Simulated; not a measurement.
# NbC (Niobocarbide, Fm-3m): phonons up a ladder of methods

Aim: how much do the phonons of NbC (Niobocarbide, Fm-3m) hang on the functional and the potentials, and what does each cost?

Method: DFT PBEsol, scalar-relativistic, plane waves, PAW; PAW set soft_1, in the first sound run; inputs show where later runs differ.

### Step 1. The starting structure

Symmetry: Fm-3m, No. 225, cubic system. Conventional cell: a = 4.469 Å, b = 4.469 Å, c = 4.469 Å, α = 90.00°, β = 90.00°, γ = 90.00°. Nearest to Nb lie 6 C at 2.23 Å. Nearest to C lie 6 Nb at 2.23 Å. Farther neighbours are not listed.

### Step 2. Bringing the structure to rest

Harmonic phonons are second derivatives at a point where the forces vanish, and they are wanted at zero stress, so atoms and cell are relaxed first.

input.yaml reads:

```yaml
crystal:
  lattice:
    - [0.0, 2.23455, 2.23455]
    - [2.23455, 0.0, 2.23455]
    - [2.23455, 2.23455, 0.0]
  atoms:
    - { symbol: Nb, position: [0.0, 0.0, 0.0] }
    - { symbol: C, position: [0.5, 0.5, 0.5] }
kpoints:
  mp_grid: { grid: [16, 16, 16] }
hamiltonian:
  xc: pbesol
  pseudopotentials: { kind: paw, paw: { folder: soft_1 }, xc_functional: pbe }
scf:
  occupations: { method: gaussian, width: 0.1 }
output:
  forces: true
  stress: true
  eigenvalues: true
  write_density: true
  write_potential: true
  elf: true
  volumetric_format: npy
relax:
  adjacent_minimum: "off"
  f_tol: 0.005
  max_steps: 80
  cell: { stress_tol: 0.05 }
```

The run is started by

```console
$ dft run input.yaml --threads 4 --pin off --max-ram 16384MiB --backend cpu --events-out ev --progress --plain --runs-dir out
```

Numbers of over 12 decimals in the logs are rounded to 6 here.

Log:

```text
Engine: dft, aarch64-unknown-linux-gnu
Pseudopotentials: kind: paw
Pseudopotential: Nb, paw, valence charge 13, recommended cutoff 420 eV (normal), soft_1/Nb.paw
Pseudopotential: C, paw, valence charge 4, recommended cutoff 420 eV (normal), soft_1/C.paw
Functional definition: PBEsol
  exchange = pbesol_x
  correlation = pbesol_c
Crystal: 2 atoms, lattice volume = 22.315 Å³
Basis set: ecut = 420 eV, 411 PW (Γ), exchange–correlation on 48×48×48 points (8 copies of the dense FFT grid, shifted against one another)
Bands: 13, of which v1, the nominal top of the filled ones, is band 9 counted from 1 (8 counted from 0)
Symmetry: 48 space group operations
Space group: Fm-3m (ITA 225), of the structure as read, at distance tolerance 2.8e-5 Å
k-points: 145 of 4096
Non-local potential: Nb, projectors of the file, l = 0: 3, l = 1: 2, l = 2: 2, l = 3: 1
Non-local potential: C, projectors of the file, l = 0: 2, l = 1: 2, l = 2: 1
PAW form: soft (Blöchl's): semilocal exchange-correlation on the pseudo side does not see the compensation charge
PAW frozen core: Nb, regenerated for the run's functional, and the local potential with it (the file was generated under x = pbe(κ = 0.804, μ = 0.219515), c = pbe(β = 0.066725))
PAW frozen core: C, regenerated for the run's functional, and the local potential with it (the file was generated under x = pbe(κ = 0.804, μ = 0.219515), c = pbe(β = 0.066725))
PAW one-centre angular grid: Nb, 590 points (default); XC on 64 Gauss nodes
PAW one-centre angular grid: C, 110 points (default); XC on 64 Gauss nodes
Initial density: superposition of atomic densities (chi_scale 0.1, normalization cell, long waves kept (reshape's long-wave potential 0.00 eV rms))
Initial wavefunctions: pseudopotential atomic-orbital guess
Functional: x = pbesol(κ = 0.804, μ = 0.123457), c = pbesol(β = 0.046)
SCF iter   1: F=—  HF=-4745.556440 eV  |F-HF|=—  |Δ(HF+E_count)|=         —  Δρ=1.59e-1  dr2=8.34e0  ethr=3.10e-3  ⟨swp⟩=5.0  Hψ=9147  notcnv=0
preconditioner: auto → none  [metal: Δε(μ)=0.007 eV  Ē_g=10.626 eV  σ=0.100 eV  W_gap=0.04  n_scr=8 (ndim 8)  ℏωp=23.6 eV  f_vac=0.000  D(μ)=0.82/eV (n_scr^D=8)  sad-step TF]
SCF iter   2: F=—  HF=-4744.478777 eV  |F-HF|=—  |Δ(HF+E_count)|=    1.08e0  Δρ=1.13e-1  dr2=4.20e0  ethr=3.10e-3  ⟨swp⟩=2.1  Hψ=3697  notcnv=0  defer=53
SCF iter   3: F=—  HF=-4743.440601 eV  |F-HF|=—  |Δ(HF+E_count)|=    1.04e0  Δρ=1.99e-2  dr2=1.22e-1  ethr=3.10e-3  ⟨swp⟩=2.7  Hψ=3595  notcnv=0  defer=53
SCF iter   4: F=—  HF=-4743.414649 eV  |F-HF|=—  |Δ(HF+E_count)|=   2.60e-2  Δρ=1.23e-3  dr2=1.47e-4  ethr=7.16e-4  ⟨swp⟩=2.0  Hψ=3603  notcnv=0  defer=53
SCF iter   5: F=—  HF=-4743.414816 eV  |F-HF|=—  |Δ(HF+E_count)|=   1.66e-4  Δρ=2.43e-4  dr2=5.91e-6  ethr=8.63e-7  ⟨swp⟩=2.1  Hψ=2615  notcnv=0  defer=53
SCF iter   6: F=—  HF=-4743.414818 eV  |F-HF|=—  |Δ(HF+E_count)|=   1.97e-6  Δρ=1.73e-5  dr2=1.45e-8  ethr=5.88e-10  ⟨swp⟩=8.1  Hψ=12115  notcnv=0
SCF iter   7: F=-4743.414818 eV  HF=-4743.414818 eV  |F-HF|=1.61e-9  |Δ(HF+E_count)|=   1.98e-8  Δρ=2.68e-6  dr2=2.04e-9  ethr=8.56e-11  ⟨swp⟩=4.7  Hψ=9266  notcnv=0
SCF 1 converged in 7 iterations: F = -4743.414818 eV  dr2 = 2.04e-9
  greatest PAW one-centre occupation: 0.998 electrons in one spin orbital (limit 2), on the Nb atom at site 0 (counted from 0), in its partial waves of l = 0
relax step   1: F+E_penalty+E_count = -4743.41481757 eV  Δ(F+E_penalty+E_count) = +0.000e0 eV  max|allowed force component| = 4.700e-30 eV/Å  Δτ_max = 0.0000 Å  P = -4.033 GPa  Ω = 22.315 Å³  (7 SCF iters, dr2 threshold 1.00e-7 eV, accepted)
Crystal: 2 atoms, lattice volume = 21.881 Å³
Initial density: handed on by an earlier stage of this run
Initial wavefunctions: those handed on with the density
iter 1 solved again at ethr=3.89e-5 eV; its pass at ethr=3.10e-3 eV (dr2=6.61e-3 eV) is discarded
SCF iter   1: F=—  HF=-4743.419273 eV  |F-HF|=—  |Δ(HF+E_count)|=         —  Δρ=4.76e-3  dr2=6.28e-3  ethr=3.89e-5  ⟨swp⟩=1.0  Hψ=10801  notcnv=0
preconditioner: auto → none  [metal: Δε(μ)=0.051 eV  Ē_g=9.566 eV  σ=0.100 eV  W_gap=0.28  n_scr=8 (ndim 8)  ℏωp=23.8 eV  f_vac=0.000  D(μ)=0.70/eV (n_scr^D=0)]
SCF iter   2: F=—  HF=-4743.418077 eV  |F-HF|=—  |Δ(HF+E_count)|=   1.20e-3  Δρ=1.90e-3  dr2=1.06e-3  ethr=3.69e-5  ⟨swp⟩=1.2  Hψ=1947  notcnv=0
SCF iter   3: F=—  HF=-4743.417831 eV  |F-HF|=—  |Δ(HF+E_count)|=   2.46e-4  Δρ=2.56e-4  dr2=1.32e-5  ethr=6.23e-6  ⟨swp⟩=1.6  Hψ=2151  notcnv=0
SCF iter   4: F=—  HF=-4743.417828 eV  |F-HF|=—  |Δ(HF+E_count)|=   2.14e-6  Δρ=3.50e-5  dr2=1.35e-7  ethr=7.74e-8  ⟨swp⟩=2.1  Hψ=2334  notcnv=0
iter 5 did not close the SCF: its close was put off for the readings that it lacked (scf_convergence_deferred on its scf_iter line)
SCF iter   5: F=-4743.417829 eV  HF=-4743.417829 eV  |F-HF|=8.42e-10  |Δ(HF+E_count)|=   4.87e-8  Δρ=5.82e-6  dr2=3.36e-9  ethr=7.97e-10  ⟨swp⟩=2.5  Hψ=2938  notcnv=0
SCF iter   6: F=-4743.417829 eV  HF=-4743.417829 eV  |F-HF|=1.40e-10  |Δ(HF+E_count)|=  6.62e-10  Δρ=7.77e-7  dr2=1.67e-10  ethr=1.98e-11  ⟨swp⟩=4.8  Hψ=8807  notcnv=0
SCF 2 converged in 6 iterations: F = -4743.417829 eV  dr2 = 1.67e-10
relax step   2: F+E_penalty+E_count = -4743.41782855 eV  Δ(F+E_penalty+E_count) = -3.011e-3 eV  max|allowed force component| = 1.775e-30 eV/Å  Δτ_max = 0.0000 Å  P = +2.199 GPa  Ω = 21.881 Å³  energy of the carried Pulay correction = +3.844e-4 eV  (6 SCF iters, dr2 threshold 2.00e-7 eV, accepted)
Crystal: 2 atoms, lattice volume = 22.032 Å³
iter 1 solved again at ethr=4.86e-6 eV; its pass at ethr=3.10e-3 eV (dr2=8.26e-4 eV) is discarded
SCF iter   1: F=—  HF=-4743.418887 eV  |F-HF|=—  |Δ(HF+E_count)|=         —  Δρ=1.68e-3  dr2=7.94e-4  ethr=4.86e-6  ⟨swp⟩=1.0  Hψ=10358  notcnv=0
preconditioner: auto → none  [metal: Δε(μ)=0.090 eV  Ē_g=9.484 eV  σ=0.100 eV  W_gap=0.48  n_scr=8 (ndim 8)  ℏωp=23.7 eV  f_vac=0.000  D(μ)=0.72/eV (n_scr^D=0)]
SCF iter   2: F=—  HF=-4743.418736 eV  |F-HF|=—  |Δ(HF+E_count)|=   1.51e-4  Δρ=6.73e-4  dr2=1.34e-4  ethr=4.67e-6  ⟨swp⟩=1.2  Hψ=1950  notcnv=0
SCF iter   3: F=—  HF=-4743.418705 eV  |F-HF|=—  |Δ(HF+E_count)|=   3.14e-5  Δρ=9.05e-5  dr2=1.65e-6  ethr=7.88e-7  ⟨swp⟩=1.6  Hψ=2155  notcnv=0
iter 4 did not close the SCF: its close was put off for the readings that it lacked (scf_convergence_deferred on its scf_iter line)
SCF iter   4: F=-4743.418705 eV  HF=-4743.418705 eV  |F-HF|=8.59e-10  |Δ(HF+E_count)|=   3.25e-7  Δρ=1.25e-5  dr2=1.75e-8  ethr=9.71e-9  ⟨swp⟩=2.1  Hψ=2370  notcnv=0
iter 5 did not close the SCF: its close was put off for the readings that it lacked (scf_convergence_deferred on its scf_iter line)
SCF iter   5: F=-4743.418705 eV  HF=-4743.418705 eV  |F-HF|=8.09e-11  |Δ(HF+E_count)|=   6.24e-9  Δρ=2.00e-6  dr2=3.91e-10  ethr=1.03e-10  ⟨swp⟩=2.3  Hψ=2812  notcnv=0
SCF iter   6: F=-4743.418705 eV  HF=-4743.418705 eV  |F-HF|=1.82e-11  |Δ(HF+E_count)|=  9.73e-11  Δρ=2.77e-7  dr2=2.15e-11  ethr=2.30e-12  ⟨swp⟩=4.1  Hψ=8150  notcnv=0
SCF 3 converged in 6 iterations: F = -4743.418705 eV  dr2 = 2.15e-11
relax step   3: F+E_penalty+E_count = -4743.41870474 eV  Δ(F+E_penalty+E_count) = -8.762e-4 eV  max|allowed force component| = 1.578e-30 eV/Å  Δτ_max = 0.0000 Å  P = -0.044 GPa  Ω = 22.032 Å³  energy of the carried Pulay correction = +2.496e-4 eV  (6 SCF iters, dr2 threshold 2.00e-7 eV, accepted)
[...]
relax step   4: F+E_penalty+E_count = -4743.41846501 eV  Δ(F+E_penalty+E_count) = +2.397e-4 eV  max|allowed force component| = 2.597e-30 eV/Å  Δτ_max = 0.0000 Å  P = -0.059 GPa  Ω = 22.032 Å³  stress off target by 5.93e-2 GPa  SCF on the basis re-selected at this cell (its energy is not comparable with the rows above)  (8 SCF iters)
[...]
relax step   5: F+E_penalty+E_count = -4743.41846938 eV  Δ(F+E_penalty+E_count) = -4.370e-6 eV  max|allowed force component| = 2.334e-30 eV/Å  Δτ_max = 0.0000 Å  P = -0.001 GPa  Ω = 22.028 Å³  energy of the carried Pulay correction = +3.617e-6 eV  (7 SCF iters, accepted)
iter 1 solved again at ethr=2.57e-8 eV; its pass at ethr=3.10e-3 eV (dr2=4.37e-6 eV) is discarded
SCF iter   1: F=—  HF=-4743.418461 eV  |F-HF|=—  |Δ(HF+E_count)|=         —  Δρ=1.50e-6  dr2=1.87e-10  ethr=2.57e-8  ⟨swp⟩=3.2  Hψ=15099  notcnv=0
eigensolver tolerance schedule: the retry pair's looser diagonalisation over-reported the residual by 23360.76 of it (diagonalisation noise at 0.24 of the residual, at the tolerance the schedule requests for it); recorded, not acted on — ethr = c·dr2/N_el stays at c = 1.0e-1
preconditioner: auto → none  [metal: Δε(μ)=0.082 eV  Ē_g=9.491 eV  σ=0.100 eV  W_gap=0.44  n_scr=8 (ndim 8)  ℏωp=23.7 eV  f_vac=0.000  D(μ)=0.71/eV (n_scr^D=0)]
SCF iter   2: F=—  HF=-4743.418460 eV  |F-HF|=—  |Δ(HF+E_count)|=   1.51e-6  Δρ=7.21e-7  dr2=3.43e-11  ethr=1.10e-12  ⟨swp⟩=2.9  Hψ=3838  notcnv=0
iter 3 did not close the SCF: its close was put off for the readings that it lacked (scf_convergence_deferred on its scf_iter line)
SCF iter   3: F=-4743.418460 eV  HF=-4743.418460 eV  |F-HF|=1.82e-12  |Δ(HF+E_count)|=  1.09e-11  Δρ=3.91e-7  dr2=7.99e-12  ethr=1.00e-12  ⟨swp⟩=1.0  Hψ=1885  notcnv=0
iter 4 did not close the SCF: its close was put off for the readings that it lacked (scf_convergence_deferred on its scf_iter line)
SCF iter   4: F=-4743.418460 eV  HF=-4743.418460 eV  |F-HF|=9.09e-13  |Δ(HF+E_count)|=  5.46e-12  Δρ=2.01e-8  dr2=1.11e-13  ethr=1.00e-12  ⟨swp⟩=1.0  Hψ=1885  notcnv=0
iter 5 did not close the SCF: its close was put off for the readings that it lacked (scf_convergence_deferred on its scf_iter line)
SCF iter   5: F=-4743.418460 eV  HF=-4743.418460 eV  |F-HF|=9.09e-13  |Δ(HF+E_count)|=  9.09e-13  Δρ=5.76e-9  dr2=6.98e-15  ethr=1.00e-12  ⟨swp⟩=1.0  Hψ=1885  notcnv=0
iter 6 did not close the SCF: its close was put off for the readings that it lacked (scf_convergence_deferred on its scf_iter line)
SCF iter   6: F=-4743.418460 eV  HF=-4743.418460 eV  |F-HF|=0.00e0  |Δ(HF+E_count)|=    0.00e0  Δρ=2.57e-9  dr2=1.79e-15  ethr=1.00e-12  ⟨swp⟩=1.0  Hψ=1885  notcnv=0
SCF iter   7: F=-4743.418460 eV  HF=-4743.418460 eV  |F-HF|=9.09e-13  |Δ(HF+E_count)|=  9.09e-13  Δρ=9.94e-10  dr2=2.73e-16  ethr=1.00e-12  ⟨swp⟩=1.9  Hψ=4725  notcnv=0
SCF 6 converged in 7 iterations: F = -4743.418460 eV  dr2 = 2.73e-16
relax step   6: F+E_penalty+E_count = -4743.41845952 eV  Δ(F+E_penalty+E_count) = +9.856e-6 eV  max|allowed force component| = 2.531e-30 eV/Å  Δτ_max = 0.0000 Å  P = -0.001 GPa  Ω = 22.028 Å³  stress off target by 7.86e-4 GPa  SCF on the basis re-selected at this cell (its energy is not comparable with the rows above)  (7 SCF iters)
basis re-selected at this cell: Δ(F+E_penalty+E_count) = +9.856e-6 eV, ΔP = -0.000 GPa vs the last step (what re-selecting the basis moved, of the pressure what is left beyond the Pulay correction that the steps carried, after the strain that the cell walked since its last selection, with what the two solves' SCF thresholds leave and, on support functions, any second-order correction that the steps lacked; it is no m [...]
SCF converged after 7 iterations
Free energy (F): -4743.418460 eV
Harris-Foulkes:  -4743.418460 eV  (|F-HF|=9.09e-13)
Internal energy: -4743.414888 eV  (E = F + TS)
E sigma→0 (E₀):  -4743.416674 eV
Entropy (-TS):   -0.003572 eV (-1.786 meV/atom)
Fermi energy:    18.948956 eV
--- Per-component energies (eV) ---
  E_band       = -29.351197
  E_kinetic    = 460.959988
  E_local      = -641.021763  (includes V_loc(G=0)·N_el)
  E_nonlocal   = 117.318100
  E_hartree    = 209.427481
  E_xc         = -213.169449
  E_vxc        = -260.311383  (∫ρ·V_xc dr)
  E_paw        = -3121.394169  (= ΣΔE_a)
  E_vpaw       = -125.151146  (= ΣTr[D̂ρ^β])
  E_aug_tail   = 0.000047  (compensation charges beyond the density's cutoff)
  E_ewald      = -1555.744932
  E_core_change = 0.209810  (= ΣΔE_core)
  E_smearing   = -0.003572  (= −TS)
  E_closure    = 0.000000  (closes the sum)
  Σ components = -4743.418460   (vs F -4743.418460, Δ=0.00e0)
--- Forces (eV/Å), atoms counted from 1 ---
  atom   1  Nb    -0.00000000    -0.00000000    -0.00000000
  atom   2  C      0.00000000    -0.00000000    -0.00000000
  max |Σ_I F_I| component: 2.30e-30 eV/Å
--- Stress (GPa, compression-positive) ---
       -0.000786      -0.000000      -0.000000
       -0.000000      -0.000786       0.000000
       -0.000000      -0.000000      -0.000786
  P = ⅓ Tr σ = -0.0008 GPa (-0.008 kbar)
--- Band table (eV; the first three rows and the last of 145) ---
  k-point 0: bands = [... 5 lower, 17.6153, 17.6153, 17.6153, 18.7608, 18.7608, 18.7608, 19.3318, 19.3318]
  k-point 1: bands = [... 5 lower, 17.1538, 17.4543, 17.4543, 18.1571, 18.1571, 19.0257, 20.2970, 20.2970]
  k-point 2: bands = [... 5 lower, 16.2632, 16.6659, 16.6659, 18.2244, 18.2244, 19.4035, 21.6083, 21.6083]
  k-point 144: bands = [... 5 lower, 14.2751, 14.5423, 14.5423, 20.5386, 20.5386, 22.3022, 24.2738, 24.5410]
--- Relaxed structure (4 steps of the walk, 4 accepted, 2 SCFs on fresh bases) ---
  F+E_penalty+E_count = -4743.41845952 eV   max|allowed force component| = 2.531e-30 eV/Å   (the final SCF, on the basis selected at the relaxed cell)
  cell:  # Å, volume = 22.0283 Å³
    - [0, 2.224933, 2.224933]
    - [2.224933, 0, 2.224933]
    - [2.224933, 2.224933, 0]
  atoms:
    - { symbol: Nb, position: [0, 0, 0] }
    - { symbol: C, position: [0.5, 0.5, 0.5] }
```

It took 5.6 s on 4 threads of Arm Neoverse V1, shared host; peak memory 0.35 GiB.

Relaxation path:

```
step  energy less that of the first step (eV)  largest force component (eV/Å)  pressure (GPa)  volume (Å³)
   1                                   0.0000                          0.0000           -4.03        22.32
   2                                  -0.0030                          0.0000            2.20        21.88
   3                                  -0.0039                          0.0000           -0.04        22.03
  4*                                  -0.0036                          0.0000           -0.06        22.03
   5                                  -0.0037                          0.0000            0.00        22.03
  6*                                  -0.0036                          0.0000            0.00        22.03
```

Relaxation steps marked * repeat the geometry before them on a plane-wave basis chosen anew for their cell, so energy and pressure can jump there.

The run keeps the 48 symmetry operations that it works with, so distortions that break them were not tested.

| conventional cell, symmetrised | before | after | change |
| --- | --- | --- | --- |
| a (Å) | 4.469 | 4.450 | -0.4 % |
| b (Å) | 4.469 | 4.450 | -0.4 % |
| c (Å) | 4.469 | 4.450 | -0.4 % |
| volume (Å³/atom) | 11.16 | 11.01 | -1.3 % |

Final coordinates:

```xyz
2
Lattice="0.0000 2.2249 2.2249 2.2249 0.0000 2.2249 2.2249 2.2249 0.0000" Properties=species:S:1:pos:R:3 pbc="T T T"
Nb    0.0000    0.0000    0.0000
C     2.2249    2.2249    2.2249
```

This step gave:

```yaml
pressure: -7.86e-4 GPa
volume_per_atom: 11.01 Å³
gap_on_the_k_mesh: 0 eV
```

Electrostatic potential energy in the ac plane of the conventional cell at fractional y = 0.000, with atoms of Nb and C within 0.2 Å of it. With pseudopotentials it is smooth inside the atoms' cores, unlike the true potential.

Ten even steps from '_' (-56 eV) to '@' (18 eV), each cell a mean:
```
__..==%%@@**::..==%%@@**--__
::--**@@@@@@****%%@@@@%%++--
**##%%@@@@@@@@@@@@@@@@@@%%**
@@@@@@@@@@@@%%%%%%@@@@@@@@@@
%%@@@@@@%%**====++%%@@@@@@%%
--**@@@@##--..__::++%%@@%%==
__--%%@@**::______==%%@@**..
..==%%@@**--____..==%%@@**::
**%%@@@@%%++--::--**@@@@@@**
@@@@@@@@@@%%****##%%@@@@@@@@
%%%%@@@@@@@@@@@@@@@@@@@@@@%%
==++%%@@@@@@%%%%@@@@@@%%**==
__::++%%@@%%==--**@@@@##--..
____==%%@@**..__--%%@@**::__
```
Columns run along a (4.4 Å; values clipped at the 3rd and 97th percentile), rows up along c (4.4 Å), edges of the conventional cell, whose origin can differ from the input's. Atoms in or near the plane, at fractional coordinates: Nb at (0.00, 0.00), Nb at (0.50, 0.50), C at (0.50, 0.00), C at (0.00, 0.50).

ELF in the ac plane of the conventional cell at fractional y = 0.000, with atoms of Nb and C within 0.2 Å of it. It is the smooth field of the valence electrons, not physical close to the nuclei.

Values, 14 rows by 14 columns, each cell a mean:
```
0.44 0.70 0.59 0.27 0.57 0.71 0.39 0.26 0.61 0.72 0.36 0.38 0.70 0.54
0.71 0.67 0.39 0.22 0.53 0.75 0.71 0.70 0.76 0.68 0.34 0.26 0.56 0.70
0.42 0.32 0.19 0.22 0.40 0.53 0.57 0.57 0.56 0.47 0.29 0.18 0.26 0.38
0.36 0.35 0.33 0.27 0.22 0.22 0.27 0.29 0.25 0.21 0.23 0.29 0.34 0.36
0.71 0.71 0.61 0.33 0.19 0.39 0.59 0.61 0.51 0.28 0.21 0.47 0.68 0.72
0.51 0.69 0.71 0.35 0.32 0.67 0.70 0.63 0.71 0.51 0.25 0.56 0.76 0.61
0.10 0.51 0.71 0.36 0.42 0.71 0.44 0.24 0.63 0.61 0.29 0.57 0.70 0.26
0.26 0.61 0.72 0.36 0.38 0.70 0.54 0.44 0.70 0.59 0.27 0.57 0.71 0.39
0.70 0.76 0.68 0.34 0.26 0.56 0.70 0.71 0.67 0.39 0.22 0.53 0.75 0.71
0.57 0.56 0.47 0.29 0.18 0.26 0.38 0.42 0.32 0.19 0.22 0.40 0.53 0.57
0.29 0.25 0.21 0.23 0.29 0.34 0.36 0.36 0.35 0.33 0.27 0.22 0.22 0.27
0.61 0.51 0.28 0.21 0.47 0.68 0.72 0.71 0.71 0.61 0.33 0.19 0.39 0.59
0.63 0.71 0.51 0.25 0.56 0.76 0.61 0.51 0.69 0.71 0.35 0.32 0.67 0.70
0.24 0.63 0.61 0.29 0.57 0.70 0.26 0.10 0.51 0.71 0.36 0.42 0.71 0.44
```
Columns run along a (4.4 Å), rows up along c (4.4 Å), edges of the conventional cell, whose origin can differ from the input's. Atoms in or near the plane, at fractional coordinates: Nb at (0.00, 0.00), Nb at (0.50, 0.50), C at (0.50, 0.00), C at (0.00, 0.50).

Valence density in the ac plane of the conventional cell at fractional y = 0.000, with atoms of Nb and C within 0.2 Å of it. It is the smooth field of the valence electrons, not physical close to the nuclei.

Ten even steps from '0' (0.2 e/Å³) to '9' (5.0 e/Å³), each cell a mean:
```
98300122210169
74100112100036
11000000000001
00000000000000
10000134200001
22001489720012
22101799940022
22101699830012
21000367410011
00000011100000
00000000000000
42000011000013
97200122200148
99400222210179
```
Columns run along a (4.4 Å), rows up along c (4.4 Å), edges of the conventional cell, whose origin can differ from the input's. Atoms in or near the plane, at fractional coordinates: Nb at (0.00, 0.00), Nb at (0.50, 0.50), C at (0.50, 0.00), C at (0.00, 0.50).

In this step the volume went from 11.16 to 11.01 Å³/atom.

(Part 1 of 3 ends here.)

[Logs are printed without paths, hosts, clocks, repeated set-up lines and the standing remarks that a program may print on its own settings, such as how far it seeks lower states.]

[Hosts, paths, dates, database ids (printed as entryN), source tags and the programs' standing remarks are cut or masked in the printed files.]
